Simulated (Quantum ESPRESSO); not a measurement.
**AlN (P6_3mc): thermal conductivity from displaced supercells**

Aim: the lattice thermal conductivity of AlN, from forces on displaced supercells.

Method: DFT LDA, scalar-relativistic, plane waves, GBRV ultrasoft pseudopotentials, in Quantum ESPRESSO 7.5.

The database entry behind the starting cell differs from later determinations by our own check (inner coordinate u about 0.002 short), so it need not match the best structure at ambient conditions.

### Step 1. Starting point

It takes space group P6_3mc (No. 186, hexagonal). Conventional cell: a = 3.113 Å, b = 3.113 Å, c = 4.981 Å, α = 90.00°, β = 90.00°, γ = 120.00°. Nearest to Al lie 4 N at 1.89 Å. Nearest to N lie 4 Al at 1.89 Å. Farther neighbours and most contacts between anions are not listed.

### Step 2. A first coarse run

A cheap single point shows whether the cell is a metal or an insulator and how far it is from rest; that sets the k-mesh and the occupations of what follows.

probe.in reads:

```
 &control
    calculation='scf',
    prefix='x',
    outdir='./tmp',
    pseudo_dir='./pseudo',
    tprnfor=.true.,
    tstress=.true.,
    verbosity='high',
 /
 &system
    ibrav=0,
    nat=4,
    ntyp=2,
    ecutwfc=45.0,
    ecutrho=270.0,
    occupations='smearing',
    smearing='gaussian',
    degauss=0.01,
 /
 &electrons
    conv_thr=1.0d-07,
    mixing_beta=0.7,
    electron_maxstep=100,
 /
ATOMIC_SPECIES
 Al     26.9815  Al.upf
 N      14.0070  N.upf
CELL_PARAMETERS angstrom
     3.113000000    0.000000000    0.000000000
    -1.556500000    2.695937082    0.000000000
     0.000000000    0.000000000    4.981000000
ATOMIC_POSITIONS crystal
 Al     0.333333333   0.666666667   0.000000000
 Al     0.666666667   0.333333333   0.500000000
 N      0.333333333   0.666666667   0.380000000
 N      0.666666667   0.333333333   0.880000000
K_POINTS automatic
 6 6 4 0 0 0
```

The run is started by

```sh
OMP_NUM_THREADS=1 mpirun -n 8 pw.x -nk 8 -in probe.in > probe.out
```

Output:

```text
Program PWSCF v.7.5

     This program is part of the open-source Quantum ESPRESSO suite
     for quantum simulation of materials; please cite
         "P. Giannozzi et al., J. Phys.:Condens. Matter 21 395502 (2009);
         "P. Giannozzi et al., J. Phys.:Condens. Matter 29 465901 (2017);
         "P. Giannozzi et al., J. Chem. Phys. 152 154105 (2020);
     in publications or presentations arising from this work. More details at

     Message from routine setup:
     using ibrav=0 with symmetry is DISCOURAGED, use correct ibrav instead

     G-vector sticks info
     --------------------
     sticks:   dense  smooth     PW     G-vecs:    dense   smooth      PW
     Sum         649     433    127                21157    11561    1985

     Using Slab Decomposition

     bravais-lattice index     =            0
     lattice parameter (alat)  =       5.8827  a.u.
     unit-cell volume          =     282.0993 (a.u.)^3
     number of atoms/cell      =            4
     number of atomic types    =            2
     number of electrons       =        16.00
     number of Kohn-Sham states=           12
     kinetic-energy cutoff     =      45.0000  Ry
     charge density cutoff     =     270.0000  Ry
     scf convergence threshold =      1.0E-07
     mixing beta               =       0.7000
     number of iterations used =            8  plain     mixing
     Exchange-correlation= SLA  PZ   NOGX NOGC
                           (   1   1   0   0   0   0   0)

     celldm(1)=   5.882717  celldm(2)=   0.000000  celldm(3)=   0.000000
     celldm(4)=   0.000000  celldm(5)=   0.000000  celldm(6)=   0.000000

     crystal axes: (cart. coord. in units of alat)
               a(1) = (   1.000000   0.000000   0.000000 )
               a(2) = (  -0.500000   0.866025   0.000000 )
               a(3) = (   0.000000   0.000000   1.600064 )

     reciprocal axes: (cart. coord. in units 2 pi/alat)
               b(1) = (  1.000000  0.577350 -0.000000 )
               b(2) = (  0.000000  1.154701  0.000000 )
               b(3) = (  0.000000 -0.000000  0.624975 )

     PseudoPot. # 1 for Al read from file:
     ./pseudo/Al.upf
     Pseudo is Ultrasoft + core correction, Zval =  3.0
     Using radial grid of  893 points,  3 beta functions with:
                l(1) =   0
                l(2) =   1
                l(3) =   2
     Q(r) pseudized with  8 coefficients,  rinner =    0.900   0.900   0.900
                                                       0.900   0.900

     PseudoPot. # 2 for N  read from file:
     ./pseudo/N.upf
     Pseudo is Ultrasoft + core correction, Zval =  5.0
     Using radial grid of  729 points,  4 beta functions with:
                l(1) =   0
                l(2) =   0
                l(3) =   1
                l(4) =   1
     Q(r) pseudized with  8 coefficients,  rinner =    0.900   0.900   0.900

     atomic species   valence    mass     pseudopotential
     Al                3.00    26.98150     Al( 1.00)
     N                 5.00    14.00700     N ( 1.00)

     12 Sym. Ops. (no inversion) found ( 6 have fractional translation)

                                    s                        frac. trans.

      isym =  1     identity

 cryst.   s( 1) = (     1          0          0      )
                  (     0          1          0      )
                  (     0          0          1      )

 cart.    s( 1) = (  1.0000000  0.0000000  0.0000000 )
                  (  0.0000000  1.0000000  0.0000000 )
                  (  0.0000000  0.0000000  1.0000000 )

      isym =  2     180 deg rotation - cart. axis [0,0,1]

 cryst.   s( 2) = (    -1          0          0      )    f =(  0.0000000 )
                  (     0         -1          0      )       (  0.0000000 )
                  (     0          0          1      )       ( -0.5000000 )

 cart.    s( 2) = ( -1.0000000  0.0000000  0.0000000 )    f =( -0.0000000 )
                  (  0.0000000 -1.0000000  0.0000000 )       (  0.0000000 )
                  (  0.0000000  0.0000000  1.0000000 )       ( -0.8000321 )

      isym =  3      60 deg rotation - cryst. axis [0,0,1]

 cryst.   s( 3) = (     1          1          0      )    f =(  0.0000000 )
                  (    -1          0          0      )       (  0.0000000 )
                  (     0          0          1      )       ( -0.5000000 )

 cart.    s( 3) = (  0.5000000 -0.8660254  0.0000000 )    f =(  0.0000000 )
                  (  0.8660254  0.5000000  0.0000000 )       (  0.0000000 )
                  (  0.0000000  0.0000000  1.0000000 )       ( -0.8000321 )

      isym =  4      60 deg rotation - cryst. axis [0,0,-1]

 cryst.   s( 4) = (     0         -1          0      )    f =(  0.0000000 )
                  (     1          1          0      )       ( -0.0000000 )
                  (     0          0          1      )       ( -0.5000000 )

 cart.    s( 4) = (  0.5000000  0.8660254  0.0000000 )    f =(  0.0000000 )
                  ( -0.8660254  0.5000000  0.0000000 )       ( -0.0000000 )
                  (  0.0000000  0.0000000  1.0000000 )       ( -0.8000321 )

      isym =  5     120 deg rotation - cryst. axis [0,0,1]

 cryst.   s( 5) = (     0          1          0      )
                  (    -1         -1          0      )
                  (     0          0          1      )

 cart.    s( 5) = ( -0.5000000 -0.8660254  0.0000000 )
                  (  0.8660254 -0.5000000  0.0000000 )
                  (  0.0000000  0.0000000  1.0000000 )

      isym =  6     120 deg rotation - cryst. axis [0,0,-1]

 cryst.   s( 6) = (    -1         -1          0      )
                  (     1          0          0      )
                  (     0          0          1      )

 cart.    s( 6) = ( -0.5000000  0.8660254  0.0000000 )
                  ( -0.8660254 -0.5000000  0.0000000 )
                  (  0.0000000  0.0000000  1.0000000 )

      isym =  7     inv. 180 deg rotation - cart. axis [0,1,0]

 cryst.   s( 7) = (     1          0          0      )    f =(  0.0000000 )
                  (    -1         -1          0      )       (  0.0000000 )
                  (     0          0          1      )       ( -0.5000000 )

 cart.    s( 7) = (  1.0000000  0.0000000  0.0000000 )    f =(  0.0000000 )
                  (  0.0000000 -1.0000000  0.0000000 )       (  0.0000000 )
                  (  0.0000000  0.0000000  1.0000000 )       ( -0.8000321 )

      isym =  8     inv. 180 deg rotation - cart. axis [1,0,0]

 cryst.   s( 8) = (    -1          0          0      )
                  (     1          1          0      )
                  (     0          0          1      )

[...]
occupation numbers
[...]
k = 0.0000-0.5774 0.0000 (  1436 PWs)   bands (ev):

[...]
occupation numbers
[...]
k = 0.0000-0.5774 0.1562 (  1434 PWs)   bands (ev):

[...]
occupation numbers
[...]
k = 0.0000-0.5774-0.3125 (  1456 PWs)   bands (ev):

[...]
occupation numbers
[...]
k = 0.1667 0.2887 0.0000 (  1430 PWs)   bands (ev):

[...]
occupation numbers
[...]
k = 0.1667 0.2887 0.1562 (  1444 PWs)   bands (ev):

[...]
occupation numbers
[...]
k = 0.1667 0.2887-0.3125 (  1448 PWs)   bands (ev):

[...]
occupation numbers
[...]
k = 0.1667 0.4811 0.0000 (  1435 PWs)   bands (ev):

[...]
occupation numbers
[...]
k = 0.1667 0.4811 0.1562 (  1438 PWs)   bands (ev):

[...]
occupation numbers
[...]
k = 0.1667 0.4811-0.3125 (  1438 PWs)   bands (ev):

    -5.8295  -5.8295   1.5956   1.5956   4.1517   4.1517   5.7950   5.7950
    12.9411  12.9411  15.9543  15.9543

     occupation numbers
     1.0000   1.0000   1.0000   1.0000   1.0000   1.0000   1.0000   1.0000
     0.0000   0.0000   0.0000   0.0000

          k = 0.3333 0.5774 0.0000 (  1422 PWs)   bands (ev):

    -5.6370  -5.6370   1.9185   2.9752   2.9752   4.3469   4.3758   4.3758
    11.7117  15.0556  16.3587  16.3588

     occupation numbers
     1.0000   1.0000   1.0000   1.0000   1.0000   1.0000   1.0000   1.0000
     0.0000   0.0000   0.0000   0.0000

          k = 0.3333 0.5774 0.1562 (  1425 PWs)   bands (ev):

    -5.6125  -5.6125   2.1770   2.3074   2.3074   3.8373   5.2984   5.2984
    12.5639  14.9097  15.3433  15.3433

     occupation numbers
     1.0000   1.0000   1.0000   1.0000   1.0000   1.0000   1.0000   1.0000
     0.0000   0.0000   0.0000   0.0000

          k = 0.3333 0.5774-0.3125 (  1428 PWs)   bands (ev):

    -5.5875  -5.5875   1.9043   1.9043   2.8969   2.8969   5.9952   5.9952
    14.1091  14.1091  14.5122  14.5122

     occupation numbers
     1.0000   1.0000   1.0000   1.0000   1.0000   1.0000   1.0000   1.0000
     0.0000   0.0000   0.0000   0.0000

     the Fermi energy is     8.3127 ev

!    total energy              =     -54.04566685 Ry
     estimated scf accuracy    <          8.2E-09 Ry
     smearing contrib. (-TS)   =      -0.00000000 Ry
     internal energy E=F+TS    =     -54.04566685 Ry

     The total energy is F=E-TS. E is the sum of the following terms:
     one-electron contribution =      -2.27086992 Ry
     hartree contribution      =      11.27235406 Ry
     xc contribution           =     -19.56070270 Ry
     ewald contribution        =     -43.48644828 Ry

     convergence has been achieved in   9 iterations

     Forces acting on atoms (cartesian axes, Ry/au):

     atom    1 type  1   force =     0.00000000    0.00000000   -0.00451823
     atom    2 type  1   force =     0.00000000    0.00000000   -0.00451823
     atom    3 type  2   force =    -0.00000000   -0.00000000    0.00451823
     atom    4 type  2   force =    -0.00000000   -0.00000000    0.00451823
     The non-local contrib.  to forces
     atom    1 type  1   force =     0.00000000    0.00000000   -0.02045639
     atom    2 type  1   force =     0.00000000    0.00000000   -0.02045639
     atom    3 type  2   force =    -0.00000000    0.00000000    0.00481893
     atom    4 type  2   force =     0.00000000    0.00000000    0.00481893
     The ionic contribution  to forces
     atom    1 type  1   force =     0.00000001   -0.00000000   -0.01970860
     atom    2 type  1   force =    -0.00000001    0.00000000   -0.01970860
     atom    3 type  2   force =     0.00000001   -0.00000000    0.01970860
     atom    4 type  2   force =    -0.00000001    0.00000000    0.01970860
     The local contribution  to forces
     atom    1 type  1   force =    -0.00000000    0.00000000    0.03257704
     atom    2 type  1   force =     0.00000000   -0.00000000    0.03257704
     atom    3 type  2   force =     0.00000003   -0.00000002   -0.01984002
     atom    4 type  2   force =    -0.00000008    0.00000005   -0.01984002
     The core correction contribution to forces
[...]
The Hubbard contrib.    to forces
     atom    1 type  1   force =     0.00000000    0.00000000    0.00000000
     atom    2 type  1   force =     0.00000000    0.00000000    0.00000000
     atom    3 type  2   force =     0.00000000    0.00000000    0.00000000
     atom    4 type  2   force =     0.00000000    0.00000000    0.00000000
     The SCF correction term to forces
     atom    1 type  1   force =    -0.00000000    0.00000000    0.00000018
     atom    2 type  1   force =     0.00000000   -0.00000000    0.00000018
     atom    3 type  2   force =    -0.00000000    0.00000000   -0.00000458
     atom    4 type  2   force =     0.00000000   -0.00000000   -0.00000458

     Total force =     0.009036     Total SCF correction =     0.000006

     Computing stress (Cartesian axis) and pressure

          total   stress  (Ry/bohr**3)                   (kbar)     P=      -38.04
  -0.00029912  -0.00000000   0.00000000          -44.00       -0.00        0.00
   0.00000000  -0.00029912   0.00000000            0.00      -44.00        0.00
   0.00000000   0.00000000  -0.00017747            0.00        0.00      -26.11

     kinetic stress (kbar)   9002.83      0.00      0.00
                                0.00   9002.83      0.00
                                0.00      0.00   9037.90

     local   stress (kbar)  -3548.25     -0.00      0.00
                               -0.00  -3548.25     -0.00
                                0.00     -0.00  -4097.18

     nonloc. stress (kbar)   2760.30      0.00      0.00
                                0.00   2760.30      0.00
                                0.00      0.00   2743.40

     hartree stress (kbar)   1892.00      0.00      0.00
                                0.00   1892.00      0.00
                                0.00      0.00   2094.15

     exc-cor stress (kbar)    604.57      0.00      0.00
                                0.00    604.57      0.00
                                0.00      0.00    604.57

     corecor stress (kbar)  -3082.05     -0.00      0.00
                               -0.00  -3082.05     -0.00
                                0.00     -0.00  -3079.05

     ewald   stress (kbar)  -7673.40      0.00     -0.00
                                0.00  -7673.40      0.00
                               -0.00      0.00  -7329.89

     hubbard stress (kbar)      0.00      0.00      0.00
                                0.00      0.00      0.00
                                0.00      0.00      0.00

     DFT-D   stress (kbar)      0.00      0.00      0.00
[...]
XDM     stress (kbar)      0.00      0.00      0.00
[...]
dft-nl  stress (kbar)      0.00      0.00      0.00
                                0.00      0.00      0.00
                                0.00      0.00      0.00

     TS-vdW  stress (kbar)      0.00      0.00      0.00
                                0.00      0.00      0.00
                                0.00      0.00      0.00

     MDB     stress (kbar)      0.00      0.00      0.00
                                0.00      0.00      0.00
                                0.00      0.00      0.00

     3D-RISM stress (kbar)      0.00      0.00      0.00
                                0.00      0.00      0.00
                                0.00      0.00      0.00

     Writing all to output data dir ./tmp/x.save/ :
     XML data file, charge density, pseudopotentials, collected wavefunctions

   JOB DONE.
```

The job ended after 1.5 s (8 MPI ranks of Arm Neoverse V2, shared host).

A gap read on the k-mesh alone can miss the band edges.

This step gave:

```yaml
volume_per_atom: 10.45 Å³
pressure: -3.804 GPa
gap_on_the_k_mesh: 4.212 eV
```

The start is under -3.8 GPa at this level and looks like an insulator or semiconductor on this mesh.

(Part 1 of 5 ends here.)

[Logs are printed without paths, hosts, clocks, repeated set-up lines and the standing remarks that a program may print on its own settings, such as how far it seeks lower states.]

[Hosts, paths, dates, database ids (printed as entryN), source tags and the programs' standing remarks are cut or masked in the printed files.]

[A step with changed settings may run another functional than the one named; its input shows which.]

[Of the runs on displaced cells, only some may be shown.]
